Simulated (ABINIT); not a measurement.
# KI (Cmcm): Bethe-Salpeter spectra with ABINIT, part 3 of 3

Wanted: excitons and ε₂ of KI (Cmcm), with cost.

ABINIT 10.8.3; LDA and many-body steps on it, plane waves. Known limits of the many-body steps: not at the basis limit; no spin-orbit coupling; coarse k mesh; bindings not settled in the k mesh.

So far. Step 12 (Empty states on the mesh, 3×3×2 mesh, 32 bands): On this mesh the gap is 3.766 eV.

## (14) Screening cutoff above the file's

Level of this step: Bethe-Salpeter equation on LDA with a scissors shift, plane waves, norm-conserving pseudopotentials (ABINIT).

The input, run.abi:

```
acell 3*1.0 Angstrom
rprim 
  2.512660000000 -4.255227000000 0.000000000000
  2.512660000000 4.255227000000 0.000000000000
  0.000000000000 0.000000000000 8.676589000000
ntypat 2
znucl 19 53
natom 4
typat 1 1 2 2
xred 
  0.500000000000 0.500000000000 0.500000000000
  0.500000000000 0.500000000000 0.000000000000
  0.840230000000 0.159770000000 0.250000000000
  0.159770000000 0.840230000000 0.750000000000
pp_dirpath "pseudos"
pseudos "K.upf, I.upf"
ecut 32
ngkpt 3 3 1
nshiftk 1
shiftk 0 0 0
kptopt 1
chksymbreak 0
istwfk *1
occopt 1
irdwfk 1
optdriver 99
bs_calctype 1
mbpt_sciss 2.115 eV
bs_loband 11
nband 18
bs_exchange_term 1
bs_coulomb_term 11
bs_coupling 0
bs_algorithm 1
bs_freq_mesh 0 9 0.05 eV
zcut 0.15 eV
ecuteps 10.8
ecutwfn 16
inclvkb 2
irdscr 1
indata_prefix "in"
outdata_prefix "out"
tmpdata_prefix "tmp"
```

Launch:

```console
$ OMP_NUM_THREADS=1 mpirun -n 4 abinit run.abi > log
```

Numbers of over 12 decimals in the logs are rounded to 6 here.

Log:

```text
.Version 10.8.3 of ABINIT. v10.8.2 released Aug 2026.

 Symmetries : space group Cm c m (# 63); Bravais oC (1-face-center ortho.)
[... echo of the input left out ...]
== DATASET  1 ==================================================================
-   mpi_nproc: 4, omp_nthreads: 1 (-1 if OMP is not activated)

--- !DatasetInfo
iteration_state: {dtset: 1, }
dimensions: {natom: 4, nkpt: 4, mband: 18, nsppol: 1, nspinor: 1, nspden: 1, mpw: 3835, }
cutoff_energies: {ecut:  16.0, pawecutdg:  -1.0, }
electrons: {nelect:   3.20000000E+01, charge:   0.00000000E+00, occopt:   1.00000000E+00, tsmear:   1.00000000E-02, }

 Exciton: Calculation of dielectric properties by solving the Bethe-Salpeter equation
 in frequency domain and reciprocal space on a transitions basis set.
 Based on a program developed by L. Reining, V. Olevano, F. Sottile,
 S. Albrecht, and G. Onida. Incorporated in ABINIT by M. Giantomassi.

.Using double precision arithmetic ; gwpc =  8

[... cell and pseudopotentials left out ...]
--------------------------------------------------------------------------------

 ==== K-mesh for the wavefunctions ====
 Number of points in the irreducible wedge :     4
[... list of points left out ...]
 Together with  8 symmetry operations and time-reversal symmetry
 yields     9 points in the full Brillouin Zone.

 ==== Q-mesh for the screening function ====
 Number of points in the irreducible wedge :     4
[... list of points left out ...]
 Together with  8 symmetry operations and time-reversal symmetry
 yields     9 points in the full Brillouin Zone.

 vcoul_init : cutoff-mode = AUXILIARY_FUNCTION
 q-points for optical limit:   1
     1)      0.000010    0.000020    0.000030
 setmesh: FFT mesh size selected  =    25x   25x   48
[...]
Number of electrons calculated from density =   31.9951; Expected =   32.0000
 average of density, n =  0.025554
 r_s =    2.1061
 omega_plasma =   15.4199 [eV]

. Writing resonant excitonic Hamiltonian on file out_BSR; file size=   0.00 [Gb].
 Direct diagonalization of the resonant excitonic Hamiltonian, Matrix size= 108
. Using LAPACK sequential version.
 Excitonic eigenvalues in eV up to n=   32
   4.41198   4.47895   4.59283   4.66306   4.72458   5.90668   6.02358   6.06851
   6.08493   6.08530   6.11463   6.16853   6.17196   6.19477   6.26111   6.26470
   6.29654   6.30387   6.36719   6.37659   6.38308   6.38717   6.39431   6.40468
   6.41616   6.41894   6.44550   6.44732   6.44745   6.46193   6.46986   6.48802

 First excitonic eigenvalue=    4.41 [eV]
 Last  excitonic eigenvalue=    8.57 [eV]

 GW  direct gap       5.50  0.00 [eV]
 EXC direct gap       4.41  0.00 [eV]
 EXC binding energy   1.09  0.00 [eV]

 Excitonic eigenvalues up to the GW energy gap [eV]
  1 (  4.41  0.00)
  2 (  4.48  0.00)
  3 (  4.59  0.00)
  4 (  4.66  0.00)
  5 (  4.72  0.00)

 Macroscopic dielectric function:
 omega [eV] <KS_RPA_nlf>  <GW_RPA_nlf>  <BSE>
   0.0000   2.1361   0.0000   1.7854   0.0000   1.9990   0.0000
   0.0500   2.1363   0.0008   1.7854   0.0003   1.9991   0.0005
   0.1000   2.1367   0.0017   1.7856   0.0005   1.9994   0.0011
[...]
0.4000   2.1450   0.0068   1.7881   0.0020   2.0048   0.0044
   0.4500   2.1474   0.0077   1.7888   0.0023   2.0063   0.0049

 Writing KS-RPA macroscopic dielectric function without local fields to file: out_RPA_NLF_MDF
 Writing GW-RPA macroscopic dielectric function without local fields to file: out_GW_NLF_MDF
 Writing EXC Macroscopic dielectric function to file: out_EXC_MDF

== END DATASET(S) ==============================================================
================================================================================

 -outvars: echo values of variables after computation  --------
           etotal      0.0000000000E+00
            nband          18
             nkpt           4
          spgroup          63
 [... the other variables as echoed above ...]

 Calculation completed.
```

Run time: 3.8 s. Hardware: 4 MPI ranks of Arm Neoverse V2, shared host; peak memory 0.38 GiB.

The run ended normally, though the input holds a fault or crude settings.

The fault put into this input: screening cutoff above the file's.

## (15) The runs together

Times are wall times on 4 MPI ranks of Arm Neoverse V2, shared host, good to a factor of about two.

| run | mesh | transitions | broadening (eV) | direct gap (eV) | lowest state (eV) | binding (eV) | mesh cell's term (eV) | tallest peak (eV) | height | time |
| --- | --- | --- | --- | --- | --- | --- | --- | --- | --- | --- |
| excitons | 3×3×1 | 594 | 0.15 | 5.502 | 4.391 | 1.111 | 1.182 | 6.00 | 9.14 | 20 s |
| triplet (no exchange term) | 3×3×1 | 216 | 0.15 | 5.502 | 4.361 | 1.141 | 1.182 | - | - | 5.8 s |
| beyond Tamm-Dancoff | 3×3×1 | 216 | 0.15 | 5.502 | 4.410 | 1.092 | 1.182 | 6.10 | 7.78 | 7.7 s |
| model screening | 3×3×1 | 594 | 0.15 | 5.502 | - | - | 1.198 | 6.10 | 9.02 | 18 s |
| denser, shifted k mesh (3×3×2) | 3×3×2 | 1296 | 0.15 | 5.881 | - | - | 0.951 | 6.40 | 4.74 | 74 s |
| denser, shifted k mesh (3×3×2) | 3×3×2 | 1296 | 0.15 | 5.881 | - | - | 0.951 | 6.40 | 4.74 | 74 s |

## (16) Results

```
excitons                       : lowest state 4.391 eV (not settled in the k mesh)
triplet (no exchange term)     : lowest state 4.361 eV (not settled in the k mesh)
beyond Tamm-Dancoff            : lowest state 4.410 eV (not settled in the k mesh)
model screening                : tallest peak 6.1 eV
denser, shifted k mesh (3×3×2) : tallest peak 6.4 eV
denser, shifted k mesh (3×3×2) : tallest peak 6.4 eV
```

**Reading.** On the 3×3×1 mesh the lowest exciton lies at 4.391 eV, 1.111 eV below the direct gap; one cell of the mesh carries a screened Coulomb term of 1.18 eV by a cubic estimate, rough for this lattice, so this binding is not shown settled. Triplet (no exchange term), against «excitons (3×3×1)»: the lowest state moves by −0.030 eV (keys changed: nband, bs_exchange_term and bs_freq_mesh). Triplets are dark. Beyond Tamm-Dancoff, against «excitons (3×3×1)»: the lowest state moves by +0.019 eV (keys changed: nband, bs_coupling and bs_freq_mesh). Model screening, against «excitons (3×3×1)»: the tallest peak goes from 6.00 eV to 6.10 eV (keys changed: bs_coulomb_term, bs_algorithm, irdscr, mdf_epsinf, irdden, bs_haydock_niter and bs_haydock_tol). Denser, shifted k mesh (3×3×2), against «model screening (3×3×1)»: the tallest peak goes from 6.10 eV to 6.40 eV (keys changed: ngkpt, shiftk, kptopt, nband, ecuteps and the band window). Denser, shifted k mesh (3×3×2), against «denser, shifted k mesh (3×3×2)»: the tallest peak stays. For «beyond Tamm-Dancoff» the program prints the energy to 0.01 eV alone, so further digits and smaller shifts mean nothing. Lines within a few meV of each other can be one level split by numerical noise, or distinct levels. Screening is static and electronic alone, and only transitions inside the band window count. The 3×3×1 mesh is coarse for this cell, which bears on the long-range parts of exchange and screening. The many-body steps are scalar-relativistic: spin-orbit coupling is not in them.

[Paths, hosts, dates, memory and timing lines, banners, echoed tables and standing remarks are left out of the program output.]

[Logs are printed without paths, hosts, clocks, repeated set-up lines and the standing remarks that a program may print on its own settings, such as how far it seeks lower states.]

[Runs of the session that timed out or met a known fault of the program may be left out.]

[Hosts, paths, dates, database ids (printed as entryN), source tags and the programs' standing remarks are cut or masked in the printed files.]

[G0W0 gaps are taken among the corrected bands and points alone; a level outside them can change the order at an edge.]

[Where the unnamed code stands beside ABINIT at settings called matched, ABINIT's density can come from a denser mesh and the files from another edition; pairs whose starting gaps differed by over 0.03 eV were left out, so agreement reads better than it is.]
